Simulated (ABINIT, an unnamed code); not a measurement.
## NaHF2 (R-3m): G0W0 with ABINIT, start to end

Aim: the G0W0 gap of NaHF2 (R-3m) on PBEsol, step by step.

Calculated with ABINIT 10.8.3; PBEsol and many-body steps on it, plane waves.

Most raw output is cut from this account.

## 1. Set-up

Symmetry: R-3m, No. 166, trigonal system. The conventional cell has a = 3.474 Å, b = 3.474 Å, c = 13.750 Å, α = 90.00°, β = 90.00°, γ = 120.00°. Nearest to Na lie 6 F at 2.32 Å. Nearest to H lie 2 F at 1.13 Å. F has 1 H at 1.13 Å and 3 Na at 2.32 Å nearest. Farther neighbours and most contacts between anions are not listed.

The cell and positions come from the Crystallography Open Database and are kept as given unless a step says otherwise.

## 2. Ground state

This step: ABINIT 10.8.3; DFT, PBEsol, plane waves, norm-conserving pseudopotentials.

The ground-state density comes first.

Contents of run.abi:

```
acell 3*1.0 Angstrom
rprim 
  1.737000000015 1.002857417591 4.583333333300
  -1.737000000015 1.002857417591 4.583333333300
  -0.000000000000 -2.005714835182 4.583333333300
ntypat 3
znucl 11 1 9
natom 4
typat 1 2 3 3
xred 
  0.000000000000 0.000000000000 0.000000000000
  0.500000000000 0.500000000000 0.500000000000
  0.417600000000 0.417600000000 0.417600000000
  0.582400000000 0.582400000000 0.582400000000
pp_dirpath "pseudos"
pseudos "Na.upf, H.upf, F.upf"
ecut 38
ngkpt 8 8 8
nshiftk 1
shiftk 0 0 0
kptopt 1
chksymbreak 0
nband 18
occopt 1
tolvrs 1e-10
nstep 60
prtwf 0
optforces 0
optstress 0
indata_prefix "in"
outdata_prefix "out"
tmpdata_prefix "tmp"
```

Started as:

```bash
OMP_NUM_THREADS=1 mpirun -n 4 abinit run.abi > log
```

It took 72 s on 4 MPI ranks of Arm Neoverse V1, shared host; peak memory 0.44 GiB; 4.8 min of CPU time.

This step gave:

```yaml
total_energy: -2598.3840 eV
gap: 6.931 eV
k_of_the_valence_top: 0.5, 0.5, 0.5
k_of_the_conduction_bottom: 0, 0, 0
least_direct_gap: 7.132 eV
```

The gap is indirect, with the least direct gap 0.20 eV higher.

## 3. Bands along the symmetry lines

Levels along a band path, at the cheap level, show where the edges lie and whether the meshes to come will hold them.

Contents of run.abi:

```
acell 3*1.0 Angstrom
rprim 
  1.737000000015 1.002857417591 4.583333333300
  -1.737000000015 1.002857417591 4.583333333300
  -0.000000000000 -2.005714835182 4.583333333300
ntypat 3
znucl 11 1 9
natom 4
typat 1 2 3 3
xred 
  0.000000000000 0.000000000000 0.000000000000
  0.500000000000 0.500000000000 0.500000000000
  0.417600000000 0.417600000000 0.417600000000
  0.582400000000 0.582400000000 0.582400000000
pp_dirpath "pseudos"
pseudos "Na.upf, H.upf, F.upf"
ecut 38
iscf -2
irdden 1
kptopt 0
nkpt 59
kpt 
  0.00000000 0.00000000 0.00000000
  0.06250000 0.06250000 0.06250000
  0.12500000 0.12500000 0.12500000
  0.18750000 0.18750000 0.18750000
  0.25000000 0.25000000 0.25000000
  0.31250000 0.31250000 0.31250000
  0.37500000 0.37500000 0.37500000
  0.43750000 0.43750000 0.43750000
  0.50000000 0.50000000 0.50000000
  0.53767702 0.46232298 0.50000000
  0.57535404 0.42464596 0.50000000
  0.61303106 0.38696894 0.50000000
  0.65070808 0.34929192 0.50000000
  0.68838511 0.31161489 0.50000000
  0.72606213 0.27393787 0.50000000
  0.76373915 0.23626085 0.50000000
  0.80141617 0.19858383 0.50000000
  0.50000000 -0.19858383 0.19858383
  0.50000000 -0.17376085 0.17376085
  0.50000000 -0.14893787 0.14893787
  0.50000000 -0.12411489 0.12411489
  0.50000000 -0.09929191 0.09929191
  0.50000000 -0.07446894 0.07446894
  0.50000000 -0.04964596 0.04964596
  0.50000000 -0.02482298 0.02482298
  0.50000000 0.00000000 0.00000000
  0.43750000 0.00000000 0.00000000
  0.37500000 0.00000000 0.00000000
  0.31250000 0.00000000 0.00000000
  0.25000000 0.00000000 0.00000000
  0.18750000 0.00000000 0.00000000
  0.12500000 0.00000000 0.00000000
  0.06250000 0.00000000 0.00000000
  0.00000000 0.00000000 0.00000000
  0.04366149 -0.04366149 0.00000000
  0.08732298 -0.08732298 0.00000000
  0.13098447 -0.13098447 0.00000000
  0.17464595 -0.17464595 0.00000000
  0.21830744 -0.21830744 0.00000000
  0.26196893 -0.26196893 0.00000000
  0.30563042 -0.30563042 0.00000000
  0.34929191 -0.34929191 -0.00000000
  0.65070809 0.00000000 0.34929191
  0.63186958 0.00000000 0.36813042
  0.61303107 0.00000000 0.38696893
  0.59419256 0.00000000 0.40580744
  0.57535404 0.00000000 0.42464596
  0.55651553 0.00000000 0.44348447
  0.53767702 0.00000000 0.46232298
  0.51883851 0.00000000 0.48116149
  0.50000000 0.00000000 0.50000000
  0.43750000 0.00000000 0.43750000
  0.37500000 0.00000000 0.37500000
  0.31250000 0.00000000 0.31250000
  0.25000000 0.00000000 0.25000000
  0.18750000 0.00000000 0.18750000
  0.12500000 0.00000000 0.12500000
  0.06250000 0.00000000 0.06250000
  0.00000000 0.00000000 0.00000000
istwfk *1
nband 19
nbdbuf 2
tolwfr 1e-08
nstep 40
prtwf 0
prtvol 0
indata_prefix "in"
outdata_prefix "out"
tmpdata_prefix "tmp"
```

Wall time 23 s (4 MPI ranks); peak memory 0.35 GiB.

This step gave:

```
gap                        : 6.931 eV
k of the valence top       : 0.5, 0.5, 0.5
k of the conduction bottom : 0, 0, 0
least direct gap           : 7.132 eV
```

The gap is 6.931 eV, as in the run before at this level.

Electronic bands along the path, in eV, zero at the top of the highest filled band:

```
     point  band 9  band 10  band 11  band 12  band 13  band 14  band 15  band 16
         Γ   -0.52    -0.23    -0.23    -0.20     6.93    13.23    14.38    17.71
   halfway   -0.64    -0.64    -0.09    -0.09     7.59    11.28    16.39    17.76
         T   -0.72    -0.72     0.00     0.00     8.69     9.77    16.46    19.22
   halfway   -1.03    -0.83    -0.25    -0.09     9.91    11.00    15.27    15.50
        H2   -1.14    -0.86    -0.33    -0.30    12.39    12.68    13.58    13.81
jump to H0   -1.14    -0.86    -0.33    -0.30    12.39    12.68    13.58    13.81
   halfway   -0.87    -0.57    -0.44    -0.31    11.65    12.01    14.93    15.43
         L   -0.68    -0.51    -0.38    -0.32    11.09    11.81    15.19    15.49
   halfway   -0.60    -0.45    -0.27    -0.21     8.43    13.51    15.09    15.49
         Γ   -0.52    -0.23    -0.23    -0.20     6.93    13.23    14.38    17.71
   halfway   -0.75    -0.53    -0.31    -0.17     8.94    14.31    14.42    15.38
        S0   -1.20    -0.61    -0.57    -0.23    12.48    12.50    13.38    14.72
jump to S2   -1.20    -0.61    -0.57    -0.23    12.48    12.50    13.38    14.72
   halfway   -0.99    -0.73    -0.56    -0.16    12.10    12.45    13.52    14.02
         F   -0.86    -0.80    -0.56    -0.12    11.98    12.17    13.61    13.75
   halfway   -0.71    -0.54    -0.32    -0.15     8.63    12.81    15.33    16.16
         Γ   -0.52    -0.23    -0.23    -0.20     6.93    13.23    14.38    17.71
```

## 4. Empty states on the mesh, 4×4×4 mesh, 39 bands

The sums over transitions need many empty states on a uniform mesh; this step solves for them.

Contents of run.abi:

```
acell 3*1.0 Angstrom
rprim 
  1.737000000015 1.002857417591 4.583333333300
  -1.737000000015 1.002857417591 4.583333333300
  -0.000000000000 -2.005714835182 4.583333333300
ntypat 3
znucl 11 1 9
natom 4
typat 1 2 3 3
xred 
  0.000000000000 0.000000000000 0.000000000000
  0.500000000000 0.500000000000 0.500000000000
  0.417600000000 0.417600000000 0.417600000000
  0.582400000000 0.582400000000 0.582400000000
pp_dirpath "pseudos"
pseudos "Na.upf, H.upf, F.upf"
ecut 38
ngkpt 4 4 4
nshiftk 1
shiftk 0 0 0
kptopt 1
chksymbreak 0
iscf -2
irdden 1
istwfk *1
nband 39
nbdbuf 4
tolwfr 1e-09
nstep 60
prtvol 0
indata_prefix "in"
outdata_prefix "out"
tmpdata_prefix "tmp"
```

It took 14 s on 4 MPI ranks; peak memory 0.31 GiB.

Numbers from this step:

```yaml
gap: 6.931 eV
k_of_the_valence_top: 0.5, 0.5, 0.5
k_of_the_conduction_bottom: 0, 0, 0
least_direct_gap: 7.132 eV
k_points_computed: 13
lowest_point_of_the_top_converged_band_above_the_valence_top: 36.09 eV
```

On this mesh the gap is 6.931 eV.

## 5. Screening, 4×4×4 mesh, 35 bands, screening to 98 eV

The RPA dielectric matrix is built and inverted for each q.

This step: RPA screening on PBEsol, plane waves, norm-conserving pseudopotentials.

run.abi, as its differences from that of step 4:

```diff
@@ -22,10 +22,11 @@
 chksymbreak 0
-iscf -2
-irdden 1
 istwfk *1
-nband 39
-nbdbuf 4
-tolwfr 1e-09
-nstep 60
-prtvol 0
+occopt 1
+irdwfk 1
+optdriver 3
+nband 35
+ecuteps 3.6
+inclvkb 2
+awtr 1
+symchi 1
 indata_prefix "in"
```

The job ended after 26 s (4 MPI ranks; peak memory 1.1 GiB).

Numbers from this step:

| Quantity | Value |
| --- | --- |
| ε∞ with local fields, on this mesh, along the program's q direction | 1.645 |
| the same without local fields | 1.711 |
| plasma frequency | 26.28 eV |
| plane waves in the screening matrix | 103 |

Local fields lower ε∞ by 4 %.

## 6. Self-energy, 4×4×4 mesh, 35 bands, screening to 98 eV

The self-energy is evaluated for the states that the input lists, and the levels follow from it, in one-shot runs by the linearised quasiparticle equation.

This step: G0W0 on PBEsol, plane waves, norm-conserving pseudopotentials.

run.abi, as its differences from that of step 5:

```diff
@@ -25,8 +25,17 @@
 irdwfk 1
-optdriver 3
+optdriver 4
 nband 35
+gwcalctyp 0
+ecutsigx 38
+symsigma 1
+nkptgw 2
+kptgw 
+  0.5000000000 0.5000000000 0.5000000000
+  0.0000000000 0.0000000000 0.0000000000
+bdgw 
+  11 14
+  10 14
 ecuteps 3.6
-inclvkb 2
-awtr 1
-symchi 1
+irdscr 1
+ppmodel 1
 indata_prefix "in"
```

It took 4.5 s on 4 MPI ranks; peak memory 1.1 GiB.

Numbers from this step:

| Property | Result |
| --- | --- |
| G0W0 gap on the points computed | 11.53 eV |
| starting gap on the mesh | 6.931 eV |
| k of the valence top | 0, 0, 0 |
| k of the conduction bottom | 0, 0, 0 |
| Z at the valence top | 0.841 |
| Z at the conduction bottom | 0.916 |
| least direct G0W0 gap on the computed points | 11.53 eV |

The gap on the mesh goes from 6.93 eV to 11.53 eV, a correction of +4.60 eV.

Limits: finite bands, cutoff and mesh. v1 is the top filled band, c1 the lowest empty one. Levels before and after the correction, in eV, zero at the valence-band top of each column:

```
           conduction bottom  valence top
Kohn-Sham               6.93         0.00
     G0W0              11.53         0.00
```

```
             level  energy (eV)
Kohn-Sham  Γ v3-v2       -0.226
Kohn-Sham     Γ v1       -0.200
Kohn-Sham     Γ c1        6.931
Kohn-Sham     Γ c2       13.231
     G0W0  Γ v3-v2       -0.391
     G0W0     Γ v1        0.000
     G0W0     Γ c1       11.533
     G0W0     Γ c2       18.188
```

## 7. Where the time went

Times are wall times on 4 MPI ranks of Arm Neoverse V1, shared host, good to a factor of about two.

```
                          step   time  share  memory (GiB)
                  ground state   72 s   52 %          0.44
bands along the symmetry lines   23 s   17 %          0.35
      empty states on the mesh   14 s   10 %          0.31
                     screening   26 s   19 %           1.1
                   self-energy  4.5 s    3 %           1.1
```

## 8. Outcome

```yaml
pbesol_gap: 6.93 eV, indirect
g0w0_gap_on_the_mesh: 11.53 eV
gw_settings: 4×4×4 mesh, 35 bands, screening to 98 eV, Godby-Needs plasmon pole
known_limits: not at the basis limit
```

In words: G0W0 moves the gap on the mesh from 6.93 eV to 11.53 eV (+4.60 eV), with Z of 0.84 and 0.92 at the edges. Local fields lower the RPA ε∞ on this mesh from 1.71 to 1.65. Only 2 of the mesh's irreducible points were corrected, so a valley elsewhere could overtake. The dearest step here is «ground state». Bands and cutoff are finite, so the gap is not at the basis limit. The miss can reach some tenths of an eV and take either sign; the mesh is an error of its own. In the G0W0 run levels were corrected at 2 k points alone, so a gap called «on the mesh» is the least over those, and an edge elsewhere would be missed.

[Paths, hosts, dates, memory and timing lines, banners, echoed tables and standing remarks are left out of the program output.]

[Logs are printed without paths, hosts, clocks, repeated set-up lines and the standing remarks that a program may print on its own settings, such as how far it seeks lower states.]

[Runs of the session that timed out or met a known fault of the program may be left out.]

[Hosts, paths, dates, database ids (printed as entryN), source tags and the programs' standing remarks are cut or masked in the printed files.]

[G0W0 gaps are taken among the corrected bands and points alone; a level outside them can change the order at an edge.]

[Where the unnamed code stands beside ABINIT at settings called matched, ABINIT's density can come from a denser mesh and the files from another edition; pairs whose starting gaps differed by over 0.03 eV were left out, so agreement reads better than it is.]
